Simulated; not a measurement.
**HfS2 (P-3m1): converging the G0W0 gap**

How do accuracy and time trade against each other in G0W0 on HfS2 (P-3m1)?

Calculated with an electronic-structure code; G0W0 on PBE, plane waves, PAW; PAW set soft_1.

Most raw output is cut from this account.

## (1) The structure

Symmetry: P-3m1, No. 164, trigonal system. Conventional cell: a = 3.635 Å, b = 3.635 Å, c = 5.850 Å, α = 90.00°, β = 90.00°, γ = 120.00°. Hf has 6 S at 2.55 Å nearest. S has 3 Hf at 2.55 Å nearest. Farther neighbours and most contacts between anions are not listed.

Geometry: measured lattice cell, ions relaxed with PBE; the structure entry is the Materials Project's. The runs that relaxed it are not among those shown. Spin-orbit coupling is left out unless a step names it.

## (2) 70 empty bands, screening to 60 eV

G0W0 replaces the xc potential by the self-energy, built once from these orbitals. Only a window of levels is corrected, while the sums run over the empty bands that the input names. This step takes PAW set soft_1 files.

The input, input.yaml:

```yaml
crystal:
  lattice:
    - [3.635, 0.0, 0.0]
    - [-1.8175, 3.148002, 0.0]
    - [0.0, 0.0, 5.85]
  atoms:
    - { symbol: Hf, position: [0.0, 0.0, 0.0] }
    - { symbol: S, position: [0.6666666667, 0.3333333333, 0.753059903] }
    - { symbol: S, position: [0.3333333333, 0.6666666667, 0.246940097] }
kpoints:
  mp_grid: { grid: [6, 6, 4] }
hamiltonian:
  xc: pbe
  pseudopotentials: { kind: paw, paw: { folder: soft_1 } }
scf:
  occupations: { method: fixed }
gw:
  n_empty_bands: 70
  ecut_chi: 60
  qp_bands: [v2, c2]
  qp_kpoints: band_edges
  screening: { model: contour_deformation }
```

The run is started by

```
$ dft run input.yaml --threads 3 --pin off --max-ram 92160MiB --backend cuda --events-out ev --progress --plain --runs-dir out --devices 1 --max-vram 13GiB
```

It took 20 s on 1 × NVIDIA H100 80GB HBM3 (shared by 6 runs) with 3 threads of AMD EPYC 7R13 (Zen 3), shared host; peak memory 1.1 GiB; 25 s of CPU time.

This step gave:

- bands summed: 89
- RPA ε∞ on this mesh (eigenvalues): 4.998, 11.56, 11.56
- plane waves in the screening matrix: 67
- q-points in the mesh: 144
- G0W0 gap on the mesh: 1.763 eV
- k of the valence top: 0, 0, 0
- k of the conduction bottom: 0, -0.5, -0.5
- starting gap on the mesh: 0.9897 eV
- Z at the valence top: 0.7508
- Z at the conduction bottom: 0.7663
- least direct G0W0 gap on the computed points: 2.707 eV

The gap on the mesh goes from 0.99 eV to 1.76 eV, a correction of +0.77 eV. Between the two edge states, bare exchange in place of the xc potential would open the gap by 6.70 eV, and correlation takes back 5.93 eV.

## (3) 199 empty bands, screening to 120 eV

Bands and screening cutoff are moved together, since each hides the error of the other.

Edit input.yaml of step 2 so:

```diff
@@ -17,4 +17,4 @@
 gw:
-  n_empty_bands: 70
-  ecut_chi: 60
+  n_empty_bands: 199
+  ecut_chi: 120
   qp_bands: [v2, c2]
```

Wall time 30 s (1 × NVIDIA H100 80GB HBM3 (shared by 6 runs) with 3 threads); peak memory 1.3 GiB.

This step gave:

```yaml
bands_summed: 218
rpa_eps_infinity_on_this_mesh_eigenvalues: 4.989, 11.45, 11.45
plane_waves_in_the_screening_matrix: 197
q_points_in_the_mesh: 144
g0w0_gap_on_the_mesh: 1.858 eV
k_of_the_valence_top: 0, 0, 0
k_of_the_conduction_bottom: 0, -0.5, -0.5
starting_gap_on_the_mesh: 0.9897 eV
z_at_the_valence_top: 0.7435
z_at_the_conduction_bottom: 0.7620
least_direct_g0w0_gap_on_the_computed_points: 2.779 eV
```

Against the run with 6×6×4 mesh, 70 empty bands, screening to 60 eV, PAW set soft_1 files, the gap moves by +0.10 eV.

## (4) 429 empty bands, screening to 200 eV

Edit input.yaml of step 3 so:

```diff
@@ -17,4 +17,4 @@
 gw:
-  n_empty_bands: 199
-  ecut_chi: 120
+  n_empty_bands: 429
+  ecut_chi: 200.0
   qp_bands: [v2, c2]
```

Wall time 57 s (1 × NVIDIA H100 80GB HBM3 (shared by 6 runs) with 3 threads); peak memory 2 GiB.

Numbers from this step:

```
bands summed                                 : 448
RPA ε∞ on this mesh (eigenvalues)            : 4.987, 11.44, 11.44
plane waves in the screening matrix          : 415
G0W0 gap on the mesh                         : 1.913 eV
k of the valence top                         : 0, 0, 0
k of the conduction bottom                   : 0, -0.5, -0.5
starting gap on the mesh                     : 0.9897 eV
least direct G0W0 gap on the computed points : 2.824 eV
```

Against the run with 6×6×4 mesh, 199 empty bands, screening to 120 eV, PAW set soft_1 files, the gap moves by +0.06 eV.

## (5) Changing the k mesh: 6×6×2 mesh, 199 empty bands, screening to 120 eV, PAW set soft_1 files

Only the mesh changes. It samples the long-range screening, which converges on its own terms. Bands and cutoff differ from the step before, so it is read against an earlier run that matches them.

Edit input.yaml of step 4 so:

```diff
@@ -10,3 +10,3 @@
 kpoints:
-  mp_grid: { grid: [6, 6, 4] }
+  mp_grid: { grid: [6, 6, 2] }
 hamiltonian:
@@ -17,4 +17,4 @@
 gw:
-  n_empty_bands: 429
-  ecut_chi: 200.0
+  n_empty_bands: 199
+  ecut_chi: 120
   qp_bands: [v2, c2]
```

It took 17 s on 1 × NVIDIA H100 80GB HBM3 (shared by 6 runs) with 3 threads; peak memory 1.2 GiB; 12 s of CPU time.

Numbers from this step:

```yaml
bands_summed: 218
rpa_eps_infinity_on_this_mesh_eigenvalues: 5.168, 11.49, 11.49
plane_waves_in_the_screening_matrix: 197
g0w0_gap_on_the_mesh: 1.859 eV
k_of_the_valence_top: 0, 0, 0
k_of_the_conduction_bottom: 0, -0.5, -0.5
starting_gap_on_the_mesh: 0.9872 eV
least_direct_g0w0_gap_on_the_computed_points: 2.827 eV
```

Against the run with 6×6×4 mesh, 199 empty bands, screening to 120 eV, PAW set soft_1 files, the gap moves by +0.001 eV.

## (6) Changing the frequency model: 6×6×4 mesh, 199 empty bands, screening to 120 eV, plasmon pole, PAW set soft_1 files

A plasmon pole stands in for the full frequency dependence of the screening; this run shows what that costs in accuracy.

Edit input.yaml of step 5 so:

```diff
@@ -10,3 +10,3 @@
 kpoints:
-  mp_grid: { grid: [6, 6, 2] }
+  mp_grid: { grid: [6, 6, 4] }
 hamiltonian:
@@ -21,2 +21,2 @@
   qp_kpoints: band_edges
-  screening: { model: contour_deformation }
+  screening: { model: godby_needs }
```

Elapsed: 37 s, on 1 × NVIDIA H100 80GB HBM3 (shared by 6 runs) with 3 threads; peak memory 1.7 GiB; 61 s of CPU time.

Numbers from this step:

| Property | Result |
| --- | --- |
| bands summed | 218 |
| plasmon-pole fit frequency | 27.98 eV |
| RPA ε∞ on this mesh (eigenvalues) | 4.989, 11.45, 11.45 |
| plane waves in the screening matrix | 197 |
| G0W0 gap on the mesh | 1.844 eV |
| k of the valence top | 0, 0, 0 |
| k of the conduction bottom | 0, -0.5, -0.5 |
| starting gap on the mesh | 0.9897 eV |
| least direct G0W0 gap on the computed points | 2.793 eV |

Against the run with 6×6×4 mesh, 199 empty bands, screening to 120 eV, PAW set soft_1 files, the gap moves by −0.014 eV.

## (7) Changing the files: 6×6×4 mesh, 199 empty bands, screening to 120 eV, hard PAW files

Other atomic data (hard PAW) test the pseudisation: the cutoff goes from 420 to 520 eV, with the same valence electrons.

This step: G0W0 on PBE, plane waves, PAW.

Edit input.yaml of step 6 so:

```diff
@@ -13,3 +13,3 @@
   xc: pbe
-  pseudopotentials: { kind: paw, paw: { folder: soft_1 } }
+  pseudopotentials: { kind: paw, source: dft }
 scf:
@@ -21,2 +21,2 @@
   qp_kpoints: band_edges
-  screening: { model: godby_needs }
+  screening: { model: contour_deformation }
```

Elapsed: 46 s, on 1 × NVIDIA H100 80GB HBM3 (shared by 6 runs) with 3 threads; peak memory 1.4 GiB; 68 s of CPU time.

Numbers from this step:

```
bands summed                                 : 218
RPA ε∞ on this mesh (eigenvalues)            : 4.990, 11.46, 11.46
plane waves in the screening matrix          : 197
G0W0 gap on the mesh                         : 1.836 eV
k of the valence top                         : 0, 0, 0
k of the conduction bottom                   : 0, -0.5, -0.5
starting gap on the mesh                     : 0.9885 eV
least direct G0W0 gap on the computed points : 2.759 eV
```

Against the run with 6×6×4 mesh, 199 empty bands, screening to 120 eV, PAW set soft_1 files, the gap moves by −0.02 eV.

## (8) Side by side

Times are wall times on 1 × NVIDIA H100 80GB HBM3 (shared by 6 runs) with 3 threads of AMD EPYC 7R13 (Zen 3), shared host, good to a factor of about two.

```tsv
mesh	files	frequency	bands summed	cutoff (eV)	start (eV)	G0W0 (eV)	time	host memory (GiB)
6×6×4	PAW set soft_1	contour deformation	89	60	0.990	1.763	20 s	1.1
6×6×4	PAW set soft_1	contour deformation	218	120	0.990	1.858	30 s	1.3
6×6×4	PAW set soft_1	contour deformation	448	200	0.990	1.913	57 s	2.0
6×6×2	PAW set soft_1	contour deformation	218	120	0.987	1.859	17 s	1.2
6×6×4	PAW set soft_1	plasmon pole	218	120	0.990	1.844	37 s	1.7
6×6×4	hard PAW	contour deformation	218	120	0.988	1.836	46 s	1.4
```

The parts of the quasiparticle energy at the two band edges (eV; QP = start + Σx + Σc − Vxc):

```tsv
run	edge	start	Σx	Σc	Vxc	Z	QP
89 bands	valence top	8.55	-18.42	2.17	-16.09	0.75	8.38
89 bands	conduction bottom	9.54	-10.06	-3.76	-14.42	0.77	10.15
218 bands	valence top	8.55	-18.42	1.80	-16.09	0.74	8.01
218 bands	conduction bottom	9.54	-10.06	-4.03	-14.42	0.76	9.87
448 bands	valence top	8.55	-18.42	1.62	-16.09	0.74	7.83
448 bands	conduction bottom	9.54	-10.06	-4.16	-14.42	0.76	9.74
```

## (9) Summary of results

```
89 bands, 60 eV                     : 1.763 eV
218 bands, 120 eV                   : 1.858 eV
448 bands, 200 eV                   : 1.913 eV
estimated limit in bands and cutoff : 1.97 eV
mesh and start                      : 6×6×4, PBE
```

In words: A line in one over the bands through the two highest rungs gives 1.97 eV, +0.05 eV from the top rung; the pair below gives 1.92 eV, so the estimate is still climbing. The rungs stand 0.20 eV (89 bands), 0.11 eV (218 bands) and 0.05 eV (448 bands) from it. From 89 to 448 bands the gap moves by +0.15 eV while the time grows 2.8-fold. Σc changes by −0.55 eV at the valence top and −0.40 eV at the conduction bottom, so the levels themselves move more than the gap between them. On the 6×6×2 mesh in place of 6×6×4 the gap differs by +0.001 eV, of which −0.003 eV is already in the start. The plasmon-pole model gives −0.01 eV against contour deformation, 2 % of the correction, and saved no time in this program. Hard PAW files move the gap by −0.02 eV at equal bands and cutoff, −0.001 eV of it in the start. The cheapest rung within 0.1 eV of this estimate is that with 448 bands (57 s). The 6×6×4 mesh is coarse for this cell (its supercell is 22 Å along the shortest edge). The RPA ε∞ on it, from the PBE start, is 4.99 and 11.44; such meshes misread the long-range screening, most where the gap is narrow. The many-body steps are scalar-relativistic: spin-orbit coupling is not in them.

[Paths, hosts, dates, memory and timing lines, banners, echoed tables and standing remarks are left out of the program output.]

[Logs are printed without paths, hosts, clocks, repeated set-up lines and the standing remarks that a program may print on its own settings, such as how far it seeks lower states.]

[Runs of the session that timed out or met a known fault of the program may be left out.]

[Cells called generated may have been cut or substituted from an entry of the Crystallography Open Database or the Materials Project.]

[Hosts, paths, dates, database ids (printed as entryN), source tags and the programs' standing remarks are cut or masked in the printed files.]
